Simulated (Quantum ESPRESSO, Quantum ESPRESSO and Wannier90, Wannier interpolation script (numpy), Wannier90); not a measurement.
# Strain and the Hall conductivities of Zr

Aim: follow the Hall conductivities of Zr as the cell is strained.

Main program and level: Quantum ESPRESSO and Wannier90; PBE, plane waves, spinors with spin–orbit coupling; Wannier interpolation.

**1. Starting point**

It takes space group P6_3/mmc (No. 194, hexagonal). Conventional cell: a = 3.232 Å, b = 3.232 Å, c = 5.147 Å, α = 90.00°, β = 90.00°, γ = 120.00°. Nearest to Zr lie 12 Zr at 3.18 to 3.23 Å.

The cell is taken from the Crystallography Open Database. 

**2. The state with spin–orbit coupling, Quantum ESPRESSO**

A spin Hall current needs spin–orbit coupling here, so the states are spinors from the start. The run fixes the density and the energy scale for the windows of the Wannier step.

File scf.in:

```
&control
  calculation = 'scf', prefix = 'w', outdir = './tmp', pseudo_dir = './pseudo'
/
&system
  ibrav = 0, nat = 2, ntyp = 1
  ecutwfc = 56
  occupations = 'smearing', smearing = 'fd', degauss = 0.003675
  nbnd = 55
  noncolin = .true., lspinorb = .true.
/
&electrons
  conv_thr = 1e-09, mixing_beta = 0.4, mixing_mode = 'plain', electron_maxstep = 100
/
CELL_PARAMETERS angstrom
 3.23200000 0.00000000 0.00000000
 -1.61600000 2.79899410 0.00000000
 0.00000000 0.00000000 5.14700000
ATOMIC_SPECIES
 Zr 1.0 Zr.upf
ATOMIC_POSITIONS crystal
 Zr 0.33333333 0.66666667 0.25000000
 Zr 0.66666667 0.33333333 0.75000000
K_POINTS automatic
 8 8 4 0 0 0
```

On the command line:

```bash
> OMP_NUM_THREADS=1 mpirun -n 4 pw.x -nk 4 -in scf.in > scf.out
```

Output:

```text
[excerpt: banner, timings and solver notes left out]
Program PWSCF v.7.5 starts
     bravais-lattice index     =            0
     lattice parameter (alat)  =       6.1076  a.u.
     unit-cell volume          =     314.2130 (a.u.)^3
     number of atoms/cell      =            2
     number of atomic types    =            1
     number of electrons       =        24.00
     number of Kohn-Sham states=           55
[...]
Called by electrons:
     Called by c_bands:
     Called by *egterg:
     Called by h_psi:
                                        0.00s GPU  (     290 calls)
     General routines
     Parallel routines
=------------------------------------------------------------------------------=
   JOB DONE.
=------------------------------------------------------------------------------=
=------------------------------------------------------------------------------=
   JOB DONE.
=------------------------------------------------------------------------------=
[key lines of the parts left out:]
!    total energy              =    -202.48186088 Ry
the Fermi energy is    14.1636 ev
convergence has been achieved in   8 iterations
```

Wall time 28 s (4 MPI ranks of Arm Neoverse V1, shared host); 1.8 min of CPU time.

Numbers from this step:

- Fermi energy: 14.16 eV

The run, held to time reversal, converged; its Fermi energy lies at 14.16 eV on this program's zero.

**3. Non-self-consistent run**

This interface needs every point of a uniform mesh, without symmetry, and many empty states for the outer window.

File nscf.in:

```
&control
  calculation = 'nscf', prefix = 'w', outdir = './tmp', pseudo_dir = './pseudo', verbosity = 'low'
/
&system
  ibrav = 0, nat = 2, ntyp = 1
  ecutwfc = 56
  occupations = 'smearing', smearing = 'fd', degauss = 0.003675
  nbnd = 90
  noncolin = .true., lspinorb = .true.
  nosym = .true., noinv = .true.
/
&electrons
  conv_thr = 1e-09, mixing_beta = 0.4, mixing_mode = 'plain', electron_maxstep = 100, diago_full_acc = .true.
/
CELL_PARAMETERS angstrom
 3.23200000 0.00000000 0.00000000
 -1.61600000 2.79899410 0.00000000
 0.00000000 0.00000000 5.14700000
ATOMIC_SPECIES
 Zr 1.0 Zr.upf
ATOMIC_POSITIONS crystal
 Zr 0.33333333 0.66666667 0.25000000
 Zr 0.66666667 0.33333333 0.75000000
K_POINTS crystal
75
 0.0000000000 0.0000000000 0.0000000000 0.01333333
 0.0000000000 0.0000000000 0.3333333333 0.01333333
 0.0000000000 0.0000000000 0.6666666667 0.01333333
 ... (the rest of the uniform mesh)
```

On the command line:

```bash
> OMP_NUM_THREADS=1 mpirun -n 4 pw.x -nk 4 -in nscf.in > nscf.out
```

Output:

```text
[excerpt: banner, timings and solver notes left out]
[banner, memory and clock lines left out]
     bravais-lattice index     =            0
     lattice parameter (alat)  =       6.1076  a.u.
     unit-cell volume          =     314.2130 (a.u.)^3
     number of atoms/cell      =            2
     number of atomic types    =            1
     number of electrons       =        24.00
     number of Kohn-Sham states=           90
     kinetic-energy cutoff     =      56.0000  Ry
     charge density cutoff     =     224.0000  Ry
[...]
33.1002  33.1002  33.6820  33.6820  35.5314  35.5314  35.6476  35.6476
    36.9458  36.9458  37.2815  37.2815  39.2968  39.2968  40.0747  40.0747
    40.2265  40.2265  42.2972  42.2972  42.5284  42.5284  42.8324  42.8324
    44.0706  44.0706  45.5930  45.5930  47.5917  47.5917  47.6210  47.6210
    48.4954  48.4954
     the Fermi energy is    13.9955 ev
     (compare with:    14.1636 eV, computed in scf)
     XML data file, pseudopotentials, collected wavefunctions
                                        0.00s GPU  (     695 calls)
                                        0.00s GPU  (     695 calls)
```

Elapsed: 1.9 min, on 4 MPI ranks; 7.5 min of CPU time.

**4. Overlaps, projections and spin matrices**

Overlaps between neighbouring points give spreads and the position operator; the spin matrices serve the spin current.

File pw2wan.in:

```
&inputpp
  outdir = './tmp', prefix = 'w', seedname = 'w'
  write_mmn = .true., write_amn = .true., write_spn = .true., spn_formatted = .true.
/
```

On the command line:

```bash
> OMP_NUM_THREADS=1 mpirun -n 4 pw2wannier90.x -in pw2wan.in > pw2wannier90.out
```

Output:

```text
[excerpt: banner, timings and solver notes left out]
[banner, memory and clock lines left out]
     Reading nscf_save data
     ./tmp/w.save/
     IMPORTANT: XC functional enforced from input :
     Exchange-correlation= PBE
                           (   1   4   3   4   0   0   0)
     Any further DFT definition will be discarded
     Please, verify this is what you really want
     Reading collected, re-writing distributed wavefunctions
      Spin CASE ( non-collinear )
  Wannier mode is: standalone
  -----------------
  *** Reading nnkp
  -----------------
[...]
-0.000005    0.577353    0.398128  1  1  1    1.000000
[... cut ...]
  *** Compute  A projections
  Number of local k points =       75
  AMN calculated
  ---------------
  *** Compute  M
  ---------------
  Number of local k points =       75
  MMN calculated
  ------------------
  *** Compute  Spin
  ------------------
  Number of local k points =       75
  SPIN calculated
  *** Orbital terms are not computed
  *** SHC terms are not computed
  ----------------
  *** Write bands
  ----------------
  *** Plot info is not printed
  *** Parity info is not printed
  ------------
  *** Stop pp
  ------------
     Internal routines:
     Internal routines:
```

It took 30 s on 4 MPI ranks.

**5. Wannier90**

The subspace is chosen for smoothness across the zone with the frozen states kept; with no localisation steps the functions are the projections of the trial orbitals on that subspace.

File w.win:

```
num_wann = 36
num_bands = 74
exclude_bands = 1-16
dis_win_max = 47.29
dis_froz_max = 17.16
dis_num_iter = 100
dis_conv_tol = 1e-7
dis_mix_ratio = 0.8
num_iter = 0
conv_tol = 1e-6
conv_window = 4
num_print_cycles = 50
guiding_centres = true
spinors = true
spn_formatted = true
write_u_matrices = true
begin projections
f=0.333333,0.666667,0.250000:s;p;d
f=0.666667,0.333333,0.750000:s;p;d
end projections
begin unit_cell_cart
ang
 3.23200000 0.00000000 0.00000000
 -1.61600000 2.79899410 0.00000000
 0.00000000 0.00000000 5.14700000
end unit_cell_cart
begin atoms_frac
Zr 0.33333333 0.66666667 0.25000000
Zr 0.66666667 0.33333333 0.75000000
end atoms_frac
mp_grid = 5 5 3
begin kpoints
 0.0000000000 0.0000000000 0.0000000000
 0.0000000000 0.0000000000 0.3333333333
 0.0000000000 0.0000000000 0.6666666667
 ... (the rest of the uniform mesh)
end kpoints
```

On the command line:

```bash
> OMP_NUM_THREADS=1 mpirun -n 4 wannier90.x w > wannier90.out
```

Output:

```text
[excerpt: banners, tables of k-points and intermediate centres left out]
                                    SYSTEM
                                    ------
                              Lattice Vectors (Ang)
                    a_1     3.232000   0.000000   0.000000
                    a_2    -1.616000   2.798994   0.000000
                    a_3     0.000000   0.000000   5.147000
                   Unit Cell Volume:      46.56156  (Ang^3)
                        Reciprocal-Space Vectors (Ang^-1)
                    b_1     1.944055   1.122401  -0.000000
[...]
 All done: wannier90 exiting
```

Wannier90's subspace iteration was stopped at its cap, which is common practice; the check of the interpolation is the first test of the model.

Numbers from this step:

```yaml
gauge_invariant_spread: 41.68 Å²
diagonal_spread: 0.04437 Å²
off_diagonal_spread: 27.91 Å²
total_spread: 69.63 Å²
```

Interpolated by postw90 (geninterp) along a path through the zone, the model misses the run's bands near the Fermi energy by 26 meV r.m.s. (98 meV at most).

**6. Sums over the zone**

The spin Berry curvature peaks sharply where spin–orbit coupling splits states near the Fermi energy, so the sum is repeated on finer meshes, and a temperature smooths the occupation step.

A script takes Wannier90's subspace and gauge as they are, with no iterations of its own, and reads the exact spin matrices. Pairs of states closer than 0.02 eV are damped in the spin and orbital sums (the key broadening serves the optics alone). Meshes are rounded to multiples of the Wannier mesh, and the results are averaged over the point group, which imposes its zeros and equalities. The key l_leaves_out drops the listed p shells from the orbital operator. 

File berry.in:

```
seed = w
model = wannier90
reduce_mesh = true
fermi_energy = 14.16355
temperature = 300
threads = 4
electrons = 8
meshes = 25 25 15  50 50 30  70 70 42
outer_window = 8.28 47.29
frozen_window = 8.28 17.16
l_leaves_out = 2 5  # p shells of the metals
broadening = 0.05
```

On the command line:

```bash
> python berry.py berry.in
```

Output:

```text
Wannier interpolation of Berry-phase quantities

 bands 74, functions 36, k-points 75 (5 5 3), neighbours 8
 states in the outer window: 68 to 72; frozen: 14 to 20
 subspace: Omega_I = 41.6752 A^2 [...]; least singular value of the projections 3.62e-02; [...]; share on the trial orbitals 0.9650
 total spread 69.6306 A^2
   n      centre (A)                     spread (A^2)
   1    0.0000    1.8660    1.2868     2.5370
   2    0.0000    1.8660    1.2868     2.5370
   3    0.0000    1.8660    1.2868     2.8665
   4    0.0000    1.8660    1.2868     2.8665
   5    0.0000    1.8880    1.2867     2.7562
   6    0.0000    1.8880    1.2867     2.7562
[...]
sums are averaged over 48 operations of the point group (24 with time reversal)
 Fermi level of the model for 8 electrons at 300 K: 14.1473 eV (-16 meV from the typed one)
 model ready after 5 s

 anomalous Hall conductivity at the Fermi level (S/cm)
   mesh            T = 0: yz          zx          xy    |  T: yz          zx          xy       seconds   points summed
   25   25   15          0.0         0.0         0.0  |         0.0         0.0         0.0       7.8      9375
   50   50   30          0.0         0.0         0.0  |         0.0         0.0         0.0       5.1      6300
   70   70   42          0.0         0.0         0.0  |         0.0         0.0         0.0      11.4     14400
 mesh 25 25 15: spin Hall z:xy x:yz y:zx    -245.8     -23.1       1.4; orbital    2527.5    5760.8    5279.6; Nernst   0.000   0.000   0.000
 mesh 50 50 30: spin Hall z:xy x:yz y:zx    -259.0     -31.7      -1.4; orbital    2518.1    5783.9    5302.4; Nernst   0.000   0.000   0.000
 mesh 70 70 42: spin Hall z:xy x:yz y:zx    -249.2     -28.1       1.3; orbital    2523.3    5777.1    5302.4; Nernst   0.000   0.000   0.000
 largest part removed by the averaging on the shifted mesh 25 25 15 (noise of model and mesh): ahc 0, shc 7, ohc 69

 at the Fermi level, T = 300 K: states below 8.000, density of states 1.977 /eV a cell
[...]
plasma energies xx yy zz (eV):    3.920    3.920    4.171
[...]
spin Hall conductivity ((hbar/e) S/cm); rows current, columns field
   x         0.0        0.0        0.0
             0.0        0.0      -28.1
             0.0       -1.3        0.0
   y         0.0        0.0       28.1
             0.0        0.0        0.0
             1.3        0.0        0.0
   z         0.0     -249.2        0.0
           249.2        0.0        0.0
             0.0        0.0        0.0
 orbital (atom-centred) Hall conductivity ((hbar/e) S/cm); rows current, columns field
   x         0.0        0.0        0.0
             0.0        0.0     5777.1
             0.0    -5302.4        0.0
   y         0.0        0.0    -5777.1
             0.0        0.0        0.0
          5302.4        0.0        0.0
   z         0.0     2523.3        0.0
         -2523.3        0.0        0.0
             0.0        0.0        0.0
[...]
done after 30 s
```

Wall time 30 s (4 threads); peak memory 0.42 GiB; 1.8 min of CPU time.

The model follows the run's bands within 1.5 eV of the Fermi energy to 26 meV r.m.s. and 98 meV at worst, inside the 50 and 400 meV that were set as limits.

On the meshes from coarse to fine the spin Hall component z:xy at 300 K reads -246, -259 and -249 (hbar/e) S/cm. The last step changes it by about 4 %.

T = 300 K, mesh [70, 70, 42]. Spin Hall conductivity against shift of the Fermi energy, zero at the neutral filling; values in (hbar/e) S/cm:

```csv
shift of the Fermi energy (eV),z:xy,x:yz,y:zx
-1.50,231,254,263
-1.40,248,193,208
-1.35,373,186,201
-1.25,344,236,238
-1.20,327,332,330
-1.10,429,336,337
-1.00,266,118,116
-0.95,248,81.4,79.2
-0.85,251,43.6,44.8
-0.75,219,40.7,26
-0.70,159,12.8,19.4
-0.60,8,-2.7,11.3
-0.55,-30.3,4.9,10.8
-0.45,-59.1,27.5,32.1
-0.35,-75.3,189,196
-0.30,-76.7,135,139
-0.20,-92.1,26.1,28.1
-0.10,-204,4.8,5.6
-0.05,-267,-4.3,2.3
0.00,-249,-28.1,1.3
0.05,-182,-53.1,2.6
0.10,-68.3,-69.6,13.6
0.20,302,-101,23.3
0.30,144,-134,-64
0.35,50,-153,-103
0.45,-46.2,-194,-171
0.55,-191,-230,-227
0.60,-332,-282,-287
0.70,-559,-443,-463
0.75,-583,-518,-536
0.85,-500,-677,-680
0.95,-286,-540,-536
1.00,-235,-432,-438
1.10,-280,-452,-504
1.20,-76.1,-293,-361
1.25,-92.1,-302,-370
1.35,-250,-235,-335
1.40,-270,-222,-349
1.50,-331,-310,-383
```

**7. The state with spin–orbit coupling, Quantum ESPRESSO**

The cell is changed (axial strain -0.040, counted from the unstrained cell), and the chain is run anew.

The cell differs from the one that the last finished run ended in (a 3.232 → 3.299 Å, b 3.232 → 3.299 Å, c 5.147 → 4.941 Å).

Changes to scf.in since step 2:

```diff
@@ -14,5 +14,5 @@
 CELL_PARAMETERS angstrom
- 3.23200000 0.00000000 0.00000000
- -1.61600000 2.79899410 0.00000000
- 0.00000000 0.00000000 5.14700000
+ 3.29864619 0.00000000 0.00000000
+ -1.64932309 2.85671140 0.00000000
+ 0.00000000 0.00000000 4.94112000
 ATOMIC_SPECIES
@@ -23,2 +23,2 @@
 K_POINTS automatic
- 8 8 4 0 0 0
+ 7 7 4 0 0 0
```

On the command line:

```bash
> OMP_NUM_THREADS=1 mpirun -n 4 pw.x -nk 4 -in scf.in > scf.out
```

Output:

```text
[excerpt: banner, timings and solver notes left out]
[banner, memory and clock lines left out]
     bravais-lattice index     =            0
     lattice parameter (alat)  =       6.2335  a.u.
     unit-cell volume          =     314.2130 (a.u.)^3
     number of atoms/cell      =            2
     number of atomic types    =            1
     number of electrons       =        24.00
     number of Kohn-Sham states=           55
[...]
The total energy is F=E-TS. E is the sum of the following terms:
     one-electron contribution =     -35.88256688 Ry
     hartree contribution      =      27.48126798 Ry
     xc contribution           =     -40.07480315 Ry
     ewald contribution        =    -154.00133485 Ry
     convergence has been achieved in   8 iterations
     XML data file, charge density, pseudopotentials, collected wavefunctions
                                        0.00s GPU  (     214 calls)
                                        0.00s GPU  (     214 calls)
[key lines of the parts left out:]
!    total energy              =    -202.47854738 Ry
the Fermi energy is    14.1731 ev
```

Wall time 22 s (4 MPI ranks); 89 s of CPU time.

This step gave:

```
Fermi energy : 14.17 eV
```

The run, held to time reversal, converged; its Fermi energy lies at 14.17 eV on this program's zero.

**8. Wannier90**

Wannier90 is run for this member, with no localisation steps.

Changes to w.win since step 5:

```diff
@@ -3,4 +3,4 @@
 exclude_bands = 1-16
-dis_win_max = 47.29
-dis_froz_max = 17.16
+dis_win_max = 47.04
+dis_froz_max = 17.17
 dis_num_iter = 100
@@ -22,5 +22,5 @@
 ang
- 3.23200000 0.00000000 0.00000000
- -1.61600000 2.79899410 0.00000000
- 0.00000000 0.00000000 5.14700000
+ 3.29864619 0.00000000 0.00000000
+ -1.64932309 2.85671140 0.00000000
+ 0.00000000 0.00000000 4.94112000
 end unit_cell_cart
```

On the command line:

```bash
> OMP_NUM_THREADS=1 mpirun -n 4 wannier90.x w > wannier90.out
```

Output:

```text
[excerpt: banners, tables of k-points and intermediate centres left out]
                                    SYSTEM
                                    ------
                              Lattice Vectors (Ang)
                    a_1     3.298646   0.000000   0.000000
                    a_2    -1.649323   2.856711   0.000000
                    a_3     0.000000   0.000000   4.941120
                   Unit Cell Volume:      46.56156  (Ang^3)
                        Reciprocal-Space Vectors (Ang^-1)
                    b_1     1.904777   1.099723  -0.000000
[...]
 All done: wannier90 exiting
```

Hardware: 4 MPI ranks.

Wannier90's subspace iteration was stopped at its cap, which is common practice; the check of the interpolation is the first test of the model.

Numbers from this step:

* gauge-invariant spread: 41.43 Å²
* diagonal spread: 0.04167 Å²
* off-diagonal spread: 27.90 Å²
* total spread: 69.37 Å²

Interpolated by postw90 (geninterp) along a path through the zone, the model misses the run's bands near the Fermi energy by 26 meV r.m.s. (130 meV at most).

[end of part 1 of 2]

[Logs and program files are shortened in this print: banners, set-up blocks, solver, clock and traceback lines can be left out without a mark of their own.]

[Logs are printed without paths, hosts, clocks, repeated set-up lines and the standing remarks that a program may print on its own settings, such as how far it seeks lower states.]

[Hosts, paths, dates, database ids (printed as entryN), source tags and the programs' standing remarks are cut or masked in the printed files.]

[Where a cell is said to come from a database of computed structures, the database is the Materials Project.]

[Lattice constants of own cells that a recipe calls measured were typed without a cited source.]
